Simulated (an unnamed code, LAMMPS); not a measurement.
**Molecular dynamics of glassy 68SiO2-14MgO-11ZnO-7BaO (mol %) (75 atoms)**

Wanted: a short trajectory of glassy 68SiO2-14MgO-11ZnO-7BaO (mol %) (75 atoms) with its pair distributions.

Calculated with the unnamed code; Kohn-Sham DFT, PBE, PAW (set soft_2), plane waves.

## 1. The structure

The cell holds 75 atoms: 19 Si, 4 Mg, 3 Zn, 2 Ba and 47 O. Its edges and angles: a = 10.108 Å, b = 10.108 Å, c = 10.108 Å, α = 90.0°, β = 90.0°, γ = 90.0°. 75 atoms (19 Si, 4 Mg, 3 Zn, 2 Ba, 47 O) placed at random at 2.98 g/cm³, melted at 4000 K for 10 ps at fixed volume with the Morse and Coulomb pair potential with partial charges (Pedone, Malavasi, Menziani, Cormack and Segre, J. Phys. Chem. B 110, 11780 (2006)). Quenched from 4000 K to 300 K at 25 K/ps and fixed volume, held 5 ps, then minimised at fixed cell.

Limits known from the start: The quench rate of 25 K/ps far exceeds what a furnace or splat quench reaches, so expect more defects and frozen-in strain than in a real sample. The starting topology of bonds comes from the classical model, and needn't be the one that DFT or experiment would give. Sampling is at Γ alone, for a cell whose shortest periodic width is 10 Å. The levels lack spin–orbit coupling, which is large for the heavy elements here.

## 2. The classical run that made the cell

A classical potential makes the cell.

This step: classical MD, Morse and Coulomb pair potential with partial charges (Pedone, Malavasi, Menziani, Cormack and Segre, J. Phys. Chem. B 110, 11780 (2006)) (LAMMPS 22 Jul 2025 - Update 4).

The input, in.lmp:

```
# melt-quench of Si19Mg4Zn3Ba2O47
units metal
atom_style charge
boundary p p p
region box block 0 10.1084 0 10.1084 0 10.1084
create_box 5 box
mass 1 28.0850   # Si
mass 2 24.3050   # Mg
mass 3 65.3800   # Zn
mass 4 137.3270   # Ba
mass 5 15.9990   # O
create_atoms 1 random 19 432044 NULL overlap 1.5 maxtry 2000
create_atoms 2 random 4 432051 NULL overlap 1.5 maxtry 2000
create_atoms 3 random 3 432058 NULL overlap 1.5 maxtry 2000
create_atoms 4 random 2 432065 NULL overlap 1.5 maxtry 2000
create_atoms 5 random 47 432072 NULL overlap 1.5 maxtry 2000
pair_style hybrid/overlay pedone 5.5 coul/long 8.0
pair_coeff * * coul/long
pair_coeff 1 5 pedone 0.340554 2.006700 2.100000 1   # Si-O
pair_coeff 2 5 pedone 0.038908 2.281000 2.586153 5   # Mg-O
pair_coeff 3 5 pedone 0.001221 3.150679 2.851850 1   # Zn-O
pair_coeff 4 5 pedone 0.065011 1.547596 3.393410 5   # Ba-O
pair_coeff 5 5 pedone 0.042395 1.379316 3.618701 22   # O-O
set type 1 charge 2.4
set type 2 charge 1.2
set type 3 charge 1.2
set type 4 charge 1.2
set type 5 charge -1.2
kspace_style pppm 1.0e-4
neigh_modify delay 0 every 1 check yes
thermo_style custom step time temp pe press density
thermo_modify norm yes
timestep 0.002
thermo 100
# [... 18 lines left out ...]
thermo 1250
fix md all nvt temp 300 300 0.2
run 2500 post no
unfix md
thermo 100
min_style cg
minimize 0 1e-3 2000 20000
write_dump all custom glass.dump id type xs ys zs modify sort id
```

Launch:

```sh
> lmp -in in.lmp -log none -nocite
```

Numbers of over 12 decimals in the logs are rounded to 6 here.

The program printed:

```text
LAMMPS (22 Jul 2025 - Update 4)
Created orthogonal box = (0 0 0) to (10.1084 10.1084 10.1084)
Created 19 atoms
Created 4 atoms
Created 3 atoms
Created 2 atoms
Created 47 atoms
PPPM initialization ...
  G vector (1/distance) = 0.38925777
  grid = 12 12 12
  estimated relative force accuracy = 4.192742e-05
   Step          Time           Temp          PotEng         Press         Density
         0   0              0             -1.1226083      696802.24      2.9799818
        88   0.176          0             -15.191327     -20075.511      2.9799818
88 steps with 75 atoms
Minimization stats:
  Stopping criterion = energy tolerance
  Energy initial, next-to-last, final =
     -1.12260830478612  -15.1898471393353  -15.1913270806272
  Force two-norm initial, final = 280.11719 1.9330897
  Iterations, force evaluations = 88 118
   Step          Time           Temp          PotEng         Press         Density
[... 12 lines left out ...]
[... 1 line left out ...]
5000 steps with 75 atoms
   Step          Time           Temp          PotEng         Press         Density
[... 12 lines left out ...]
74000 steps with 75 atoms
   Step          Time           Temp          PotEng         Press         Density
[... 1 line left out ...]
     81250   162.5          322.18142     -15.353489      1303.3277      2.9799818
     82500   165            340.7837      -15.347556     -10909.45       2.9799818
2500 steps with 75 atoms
   Step          Time           Temp          PotEng         Press         Density
     82500   165            340.7837      -15.347556     -10909.45       2.9799818
     82517   165.034        340.7837      -15.388447     -3325.2444      2.9799818
17 steps with 75 atoms
Minimization stats:
  Stopping criterion = linesearch alpha is zero
  Energy initial, next-to-last, final =
     -15.3475562753901  -15.3884474973913  -15.3884474973913
  Force two-norm initial, final = 11.5898 0.39606019
  Iterations, force evaluations = 17 67
```

## 3. Dynamics at 300 K

A Nosé–Hoover thermostat steers the temperature while disturbing the dynamics little. The time step is 1.0 fs.

The input, input.yaml:

```yaml
crystal:
  lattice:
    - [10.1084, 0.0, 0.0]
    - [0.0, 10.1084, 0.0]
    - [0.0, 0.0, 10.1084]
  atoms:
    - { symbol: Si, position: [0.27594, 0.32888, 0.65238] }
    - { symbol: Si, position: [0.2894, 0.90481, 0.64454] }
    - { symbol: Si, position: [0.17283, 0.62327, 0.63268] }
    - { symbol: Si, position: [0.25794, 0.75394, 0.07584] }
    - { symbol: Si, position: [0.56863, 0.98989, 0.71779] }
    - { symbol: Si, position: [0.8083, 0.70997, 0.87766] }
    - { symbol: Si, position: [0.70713, 0.3077, 0.07152] }
    - { symbol: Si, position: [0.33244, 0.13024, 0.24994] }
    - { symbol: Si, position: [0.56732, 0.93806, 0.29865] }
    - { symbol: Si, position: [0.85806, 0.89485, 0.64651] }
    - { symbol: Si, position: [0.56546, 0.27267, 0.60946] }
    - { symbol: Si, position: [0.3948, 0.42751, 0.25893] }
    - { symbol: Si, position: [0.72769, 0.52366, 0.63387] }
    - { symbol: Si, position: [0.06284, 0.5745, 0.91516] }
    - { symbol: Si, position: [0.60681, 0.64055, 0.37596] }
    - { symbol: Si, position: [0.16093, 0.60061, 0.32135] }
    - { symbol: Si, position: [0.96695, 0.27849, 0.90887] }
    - { symbol: Si, position: [0.7402, 0.18426, 0.36688] }
    - { symbol: Si, position: [0.55688, 0.85523, 0.00264] }
    - { symbol: Mg, position: [0.38996, 0.27322, 0.98269] }
    - { symbol: Mg, position: [0.08533, 0.10558, 0.73216] }
    - { symbol: Mg, position: [0.08564, 0.09528, 0.46326] }
    - { symbol: Mg, position: [0.90831, 0.63018, 0.42977] }
    - { symbol: Zn, position: [0.85249, 0.57634, 0.15411] }
    - { symbol: Zn, position: [0.21869, 0.03971, 0.95774] }
    - { symbol: Zn, position: [0.94608, 0.30227, 0.56881] }
    - { symbol: Ba, position: [0.48456, 0.53444, 0.87921] }
    - { symbol: Ba, position: [0.9644, 0.02588, 0.16159] }
    - { symbol: O, position: [0.1264, 0.63424, 0.47864] }
    - { symbol: O, position: [0.74785, 0.63541, 0.30545] }
    - { symbol: O, position: [0.85432, 0.47689, 0.55372] }
    - { symbol: O, position: [0.50723, 0.52696, 0.31937] }
    - { symbol: O, position: [0.84566, 0.24913, 0.00753] }
    - { symbol: O, position: [0.19056, 0.63901, 0.98078] }
    - { symbol: O, position: [0.3324, 0.12063, 0.08925] }
    - { symbol: O, position: [0.43293, 0.01864, 0.30549] }
    - { symbol: O, position: [0.06504, 0.15533, 0.92528] }
    - { symbol: O, position: [0.556, 0.7907, 0.35461] }
    - { symbol: O, position: [0.17236, 0.88083, 0.05529] }
    - { symbol: O, position: [0.72635, 0.46283, 0.06638] }
    - { symbol: O, position: [0.38345, 0.44212, 0.10295] }
    - { symbol: O, position: [0.95093, 0.01737, 0.6276] }
    - { symbol: O, position: [0.70305, 0.93369, 0.65775] }
    - { symbol: O, position: [0.14756, 0.25037, 0.60048] }
    - { symbol: O, position: [0.63561, 0.60699, 0.53116] }
    - { symbol: O, position: [0.5829, 0.26598, 0.99353] }
    - { symbol: O, position: [0.87316, 0.83267, 0.80165] }
    - { symbol: O, position: [0.25378, 0.48693, 0.64133] }
    - { symbol: O, position: [0.23827, 0.98549, 0.77351] }
    - { symbol: O, position: [0.65395, 0.24883, 0.48076] }
    - { symbol: O, position: [0.92518, 0.64837, 0.96942] }
    - { symbol: O, position: [0.89374, 0.19202, 0.40685] }
    - { symbol: O, position: [0.41235, 0.29634, 0.57891] }
    - { symbol: O, position: [0.25554, 0.47624, 0.32385] }
    - { symbol: O, position: [0.18398, 0.12674, 0.29569] }
    - { symbol: O, position: [0.68996, 0.02968, 0.35017] }
    - { symbol: O, position: [0.20686, 0.95472, 0.52624] }
    - { symbol: O, position: [0.88344, 0.78297, 0.54388] }
    - { symbol: O, position: [0.24012, 0.70508, 0.22775] }
    - { symbol: O, position: [0.54896, 0.94197, 0.87074] }
    - { symbol: O, position: [0.30594, 0.30265, 0.8059] }
    - { symbol: O, position: [0.41389, 0.77914, 0.02863] }
    - { symbol: O, position: [0.07017, 0.60522, 0.75664] }
    - { symbol: O, position: [0.40463, 0.27165, 0.2832] }
    - { symbol: O, position: [0.62804, 0.40406, 0.67715] }
    - { symbol: O, position: [0.67763, 0.75192, 0.9609] }
    - { symbol: O, position: [0.44523, 0.93151, 0.63798] }
    - { symbol: O, position: [0.01771, 0.5819, 0.25912] }
    - { symbol: O, position: [0.92322, 0.28206, 0.75978] }
    - { symbol: O, position: [0.75788, 0.60644, 0.7668] }
    - { symbol: O, position: [0.0357, 0.42148, 0.94136] }
    - { symbol: O, position: [0.71581, 0.25134, 0.2243] }
    - { symbol: O, position: [0.57259, 0.1453, 0.69929] }
    - { symbol: O, position: [0.59873, 0.92046, 0.13782] }
    - { symbol: O, position: [0.26425, 0.74668, 0.6673] }
kpoints:
  mp_grid: { grid: [1, 1, 1] }
hamiltonian:
  xc: pbe
scf:
  occupations: { method: fermi_dirac, width: 0.025 }
output:
  forces: true
  stress: true
md:
  timestep: 1.0
  n_steps: 327
  ensemble: nvt_nose_hoover
  temperature: 300
  initial_velocities: maxwell_boltzmann
  seed: 1236
```

Launch:

```sh
> dft run input.yaml --threads 4 --pin off --max-ram 8192MiB --backend cpu --events-out ev --progress --plain --runs-dir out
```

The program printed:

```text
Warning: md: disabling space-group detection — thermal motion breaks the input geometry's symmetry, so no spatial operation reduces the k-mesh or symmetrises the density; time reversal is kept, so that k and −k are solved as one point where they differ and the mesh holds both, and exact exchange and, on two spinor components, a DFT+U term hold to it where the run has them: [...]
Warning: output.stress: scf.convergence.dr2_threshold = 7.5e-8 eV (the default of an md: trajectory) is looser than the 7.5e-9 eV advised for a printed stress (1e-10 eV for each atom of the cell: 75). What an SCF threshold leaves in a stress goes as its square root, and in the free energy as the threshold itself, and one threshold admits the most on a small cell: [...]
Engine: dft, x86_64-unknown-linux-gnu
Pseudopotentials: kind: paw
Pseudopotential: Si, paw, valence charge 4, recommended cutoff 420 eV (normal), Si.paw
Pseudopotential: Mg, paw, valence charge 10, recommended cutoff 420 eV (normal), Mg.paw
Pseudopotential: Zn, paw, valence charge 12, recommended cutoff 420 eV (normal), Zn.paw
Pseudopotential: Ba, paw, valence charge 10, recommended cutoff 420 eV (normal), Ba.paw
Pseudopotential: O, paw, valence charge 6, recommended cutoff 420 eV (normal), O.paw
[... 5 lines on functional and potentials left out ...]
Crystal: 75 atoms, lattice volume = 1032.874 Å³
Basis set: ecut = 420 eV, 20197 PW (Γ), exchange–correlation on 144×144×144 points (8 copies of the dense FFT grid, shifted against one another)
Bands: 302, of which v1, the nominal top of the filled ones, is band 227 counted from 1 (226 counted from 0)
Symmetry: 1 space group operations
k-points: 1
[... 11 lines on functional and potentials left out ...]
Initial density: superposition of atomic densities (neutral atoms: chi_scale 0, normalization atom), corrected by the library's trained network
Initial wavefunctions: pseudopotential atomic-orbital guess
Functional: x = pbe(κ = 0.804, μ = 0.219515), c = pbe(β = 0.066725)
SCF iter   1: F=—  HF=-68377.377617 eV  |F-HF|=—  |Δ(HF+E_count)|=         —  Δρ=2.18e-3  dr2=8.10e-2  ethr=1.77e-3  ⟨swp⟩=6.0  Hψ=1324  notcnv=0  defer=58
preconditioner: auto → Resta (q_TF=auto, 2.379 Å⁻¹)  ε∞=3.4  [insulator: Δε(μ)=3.187 eV  Ē_g=15.120 eV  σ=0.025 eV  W_gap=1.00  n_scr=250 (ndim 8)  ℏωp=23.6 eV  f_vac=0.150  D(μ)=0.00/eV (n_scr^D=0)  ε∞_Penn≈3.4]
SCF iter   2: F=—  HF=-68377.382954 eV  |F-HF|=—  |Δ(HF+E_count)|=   5.34e-3  Δρ=1.19e-3  dr2=2.12e-2  ethr=1.78e-5  ⟨swp⟩=2.0  Hψ=566  notcnv=0  defer=68
SCF iter   3: F=—  HF=-68377.382188 eV  |F-HF|=—  |Δ(HF+E_count)|=   7.66e-4  Δρ=5.19e-4  dr2=5.69e-3  ethr=4.68e-6  ⟨swp⟩=2.0  Hψ=417  notcnv=0  defer=68
SCF iter   4: F=—  HF=-68377.381501 eV  |F-HF|=—  |Δ(HF+E_count)|=   6.88e-4  Δρ=1.88e-4  dr2=5.00e-4  ethr=1.25e-6  ⟨swp⟩=2.0  Hψ=398  notcnv=0  defer=68
SCF iter   5: F=—  HF=-68377.381543 eV  |F-HF|=—  |Δ(HF+E_count)|=   4.23e-5  Δρ=1.29e-4  dr2=1.43e-4  ethr=1.10e-7  ⟨swp⟩=2.0  Hψ=457  notcnv=0  defer=68
SCF iter   6: F=—  HF=-68377.381556 eV  |F-HF|=—  |Δ(HF+E_count)|=   1.36e-5  Δρ=4.63e-5  dr2=2.02e-5  ethr=3.15e-8  ⟨swp⟩=2.0  Hψ=401  notcnv=0  defer=68
SCF iter   7: F=—  HF=-68377.382870 eV  |F-HF|=—  |Δ(HF+E_count)|=   1.31e-3  Δρ=1.89e-5  dr2=4.00e-6  ethr=4.44e-9  ⟨swp⟩=2.0  Hψ=528  notcnv=0  defer=68
SCF iter   8: F=—  HF=-68377.382872 eV  |F-HF|=—  |Δ(HF+E_count)|=   2.16e-6  Δρ=9.46e-6  dr2=9.27e-7  ethr=8.81e-10  ⟨swp⟩=2.0  Hψ=411  notcnv=0  defer=68
SCF iter   9: F=-68377.382873 eV  HF=-68377.382873 eV  |F-HF|=5.14e-8  |Δ(HF+E_count)|=   6.39e-7  Δρ=2.73e-6  dr2=7.49e-8  ethr=1.65e-11  ⟨swp⟩=3.0  Hψ=1049  notcnv=0
SCF 1 converged in 9 iterations: F = -68377.382873 eV  dr2 = 7.49e-8
[... from here on, the SCF cycles and remarks between the steps are left out, and one step in 2 is shown ...]
[...]
md step    11: t =    11.00 fs  T =   372.4 K  F+E_penalty+E_count = -68378.07769628 eV  E_kin = 3.562108 eV  conserved = -68374.51406948 eV  P_inst = 1.8243 GPa  (4 SCF iters)
md step    13: t =    13.00 fs  T =   393.0 K  F+E_penalty+E_count = -68378.27677858 eV  E_kin = 3.758739 eV  conserved = -68374.51487490 eV  P_inst = 0.9428 GPa  (3 SCF iters)
md step    15: t =    15.00 fs  T =   403.9 K  F+E_penalty+E_count = -68378.38392400 eV  E_kin = 3.863021 eV  conserved = -68374.51508382 eV  P_inst = 0.1172 GPa  (4 SCF iters)
md step    17: t =    17.00 fs  T =   403.0 K  F+E_penalty+E_count = -68378.37929250 eV  E_kin = 3.854768 eV  conserved = -68374.51495109 eV  P_inst = -0.6008 GPa  (3 SCF iters)
md step    19: t =    19.00 fs  T =   390.7 K  F+E_penalty+E_count = -68378.26594157 eV  E_kin = 3.736861 eV  conserved = -68374.51476998 eV  P_inst = -1.1804 GPa  (3 SCF iters)
md step    21: t =    21.00 fs  T =   368.1 K  F+E_penalty+E_count = -68378.05469466 eV  E_kin = 3.520519 eV  conserved = -68374.51445032 eV  P_inst = -1.6099 GPa  (4 SCF iters)
md step    23: t =    23.00 fs  T =   337.6 K  F+E_penalty+E_count = -68377.76864933 eV  E_kin = 3.229592 eV  conserved = -68374.51367150 eV  P_inst = -1.8970 GPa  (4 SCF iters)
md step    25: t =    25.00 fs  T =   305.0 K  F+E_penalty+E_count = -68377.46028082 eV  E_kin = 2.917083 eV  conserved = -68374.51233425 eV  P_inst = -2.0679 GPa  (4 SCF iters)
[...]
md step   319: t =   319.00 fs  T =   339.8 K  F+E_penalty+E_count = -68378.63788351 eV  E_kin = 3.250587 eV  conserved = -68374.51628751 eV  P_inst = 0.3364 GPa  (3 SCF iters)
md step   321: t =   321.00 fs  T =   342.3 K  F+E_penalty+E_count = -68378.66040000 eV  E_kin = 3.273770 eV  conserved = -68374.51618011 eV  P_inst = 0.2036 GPa  (4 SCF iters)
md step   323: t =   323.00 fs  T =   334.9 K  F+E_penalty+E_count = -68378.58896078 eV  E_kin = 3.203059 eV  conserved = -68374.51565035 eV  P_inst = 0.0753 GPa  (4 SCF iters)
md step   325: t =   325.00 fs  T =   321.0 K  F+E_penalty+E_count = -68378.45572387 eV  E_kin = 3.070321 eV  conserved = -68374.51505655 eV  P_inst = -0.0499 GPa  (3 SCF iters)
md step   327: t =   327.00 fs  T =   304.5 K  F+E_penalty+E_count = -68378.29768353 eV  E_kin = 2.912426 eV  conserved = -68374.51465455 eV  P_inst = -0.1721 GPa  (8 SCF iters)
SCF converged after 8 iterations
Free energy (F): -68378.297684 eV
Harris-Foulkes:  -68378.297684 eV  (|F-HF|=1.84e-8)
Internal energy: -68378.297684 eV  (E = F + TS)
E sigma→0 (E₀):  -68378.297684 eV
Fermi energy:    5.646202 eV
--- Per-component energies (eV) ---
  E_band       = -2867.026178
  E_kinetic    = 10235.131703
  E_local      = -39292.733253  (includes V_loc(G=0)·N_el)
  E_nonlocal   = 5060.236071
  E_hartree    = 15109.913288
  E_xc         = -5408.946886
  E_vxc        = -5929.493951  (∫ρ·V_xc dr)
  E_paw        = -34324.501179  (= ΣΔE_a)
  E_vpaw       = -3160.116006  (= ΣTr[D̂ρ^β])
  E_aug_tail   = 0.117867  (compensation charges beyond the density's cutoff)
  E_ewald      = -19757.515295
  E_smearing   = -0.000000  (= −TS)
  E_closure    = -0.000000  (closes the sum)
  Σ components = -68378.297684   (vs F -68378.297684, Δ=0.00e0)
--- Forces (eV/Å), atoms counted from 1 ---
  atom   1  Si     0.99541539     0.21202494    -1.03230291
  atom   2  Si     0.56497146    -0.84187038     1.29686573
  atom   3  Si    -0.55171515     2.15839249    -0.87141897
  atom   4  Si    -0.76218261     1.15033439    -0.47981777
  atom   5  Si    -0.33505613    -0.76587818     1.00740492
  atom   6  Si     0.24275152    -0.35820776    -1.00996246
  atom   7  Si     0.01191601    -1.00018301    -0.77288313
  atom   8  Si     2.22303510    -1.16385161    -1.52425002
  atom   9  Si    -0.99667150     1.36810243    -0.14582576
  atom  10  Si    -0.65971100     0.78663726     0.03517526
  atom  11  Si    -0.36491929     0.05440991    -0.68060220
  atom  12  Si    -0.84320336    -1.30958699     1.08706071
  atom  13  Si     0.50451016    -2.12470515     0.36298058
  atom  14  Si     0.78292083    -0.60511126     0.07417175
[...]
atom  74  O     -0.07138452    -0.48917778    -0.20464522
  atom  75  O      0.09965612     0.00771509    -0.71214308
  max |Σ_I F_I| component: 1.07e-4 eV/Å
--- Stress (GPa, compression-positive) ---
       -2.240817      -1.522758      -1.109254
       -1.522759       0.383326      -0.094970
       -1.109254      -0.094968       0.425513
  P = ⅓ Tr σ = -0.4773 GPa (-4.773 kbar)
--- MD trajectory: 327 steps, t = 0.0 → 327.0 fs ---
  final state: T = 304.5 K   F+E_penalty+E_count = -68378.29768353 eV   E_kin = 2.912426 eV
  conserved energy: peak-to-peak 5.956e-3 eV (7.941e-5 eV/atom) over 327.0 fs
```

Elapsed: 14 min, on 4 threads of Intel Xeon 6975P-C (Granite Rapids), shared host; peak memory 1.5 GiB.

The column dr2 measures how far the density is from self-consistency, as an energy; F and HF (Harris–Foulkes) agree once it is small.

The program notes that the SCF threshold is loose for the stress and it switched symmetry off.

The trajectory, sampled:

```tsv
time (fs)	T (K)	potential (meV/atom)	conserved (meV/atom)
0.0	300	0.0	0.00
22.0	354	-7.1	-0.01
44.0	352	-7.7	0.01
65.0	310	-3.8	0.01
87.0	357	-12.0	-0.03
109.0	327	-10.3	-0.02
131.0	271	-5.1	-0.01
153.0	268	-6.1	0.00
174.0	297	-10.6	-0.01
196.0	284	-9.6	-0.01
218.0	292	-10.8	-0.02
240.0	276	-8.8	-0.01
262.0	280	-9.3	-0.01
283.0	306	-12.5	-0.02
305.0	285	-9.8	-0.02
327.0	304	-12.2	-0.02
```

Mean square displacement from the first frame to the last: Si 0.027 Å², Mg 0.090 Å², Zn 0.061 Å², Ba 0.15 Å², O 0.041 Å².

Table of mean square displacement by time lag:

```tsv
time lag (fs)	Ba (Å²)	Mg (Å²)	O (Å²)	Si (Å²)	Zn (Å²)
1.0	6.4e-6	3.2e-5	4.6e-5	2.9e-5	1.4e-5
14.0	0.00126	0.00581	0.00741	0.00454	0.00268
21.0	0.00282	0.0117	0.0136	0.00793	0.00585
34.0	0.00727	0.0232	0.0235	0.0116	0.0142
48.0	0.0141	0.0318	0.0300	0.0133	0.0257
62.0	0.0229	0.0375	0.0329	0.0154	0.0390
68.0	0.0271	0.0401	0.0348	0.0169	0.0451
82.0	0.0379	0.0469	0.0424	0.0212	0.0596
96.0	0.0498	0.0522	0.0496	0.0244	0.0735
102.0	0.0552	0.0534	0.0519	0.0255	0.0790
116.0	0.0681	0.0543	0.0551	0.0278	0.0901
130.0	0.0815	0.0551	0.0561	0.0292	0.0986
143.0	0.0941	0.0569	0.0575	0.0306	0.103
150.0	0.101	0.0580	0.0588	0.0314	0.104
164.0	0.114	0.0589	0.0609	0.0322	0.103
```

Over the second half of 327 fs the temperature averages 296 K with swings of 15 K r.m.s. The conserved energy stays within 0.079 meV/atom, peak to peak. From first frame to last Ba has the largest mean square displacement, 0.15 Å² at the end; the farthest move is 0.53 Å. Over this window the atoms only vibrate about their places. The run spans 0.33 ps, too short for its means to be equilibrium values.

(Part 1 of 2 ends here.)

[Logs are printed without paths, hosts, clocks, repeated set-up lines and the standing remarks that a program may print on its own settings, such as how far it seeks lower states.]

[Hosts, paths, dates, database ids (printed as entryN), source tags and the programs' standing remarks are cut or masked in the printed files.]
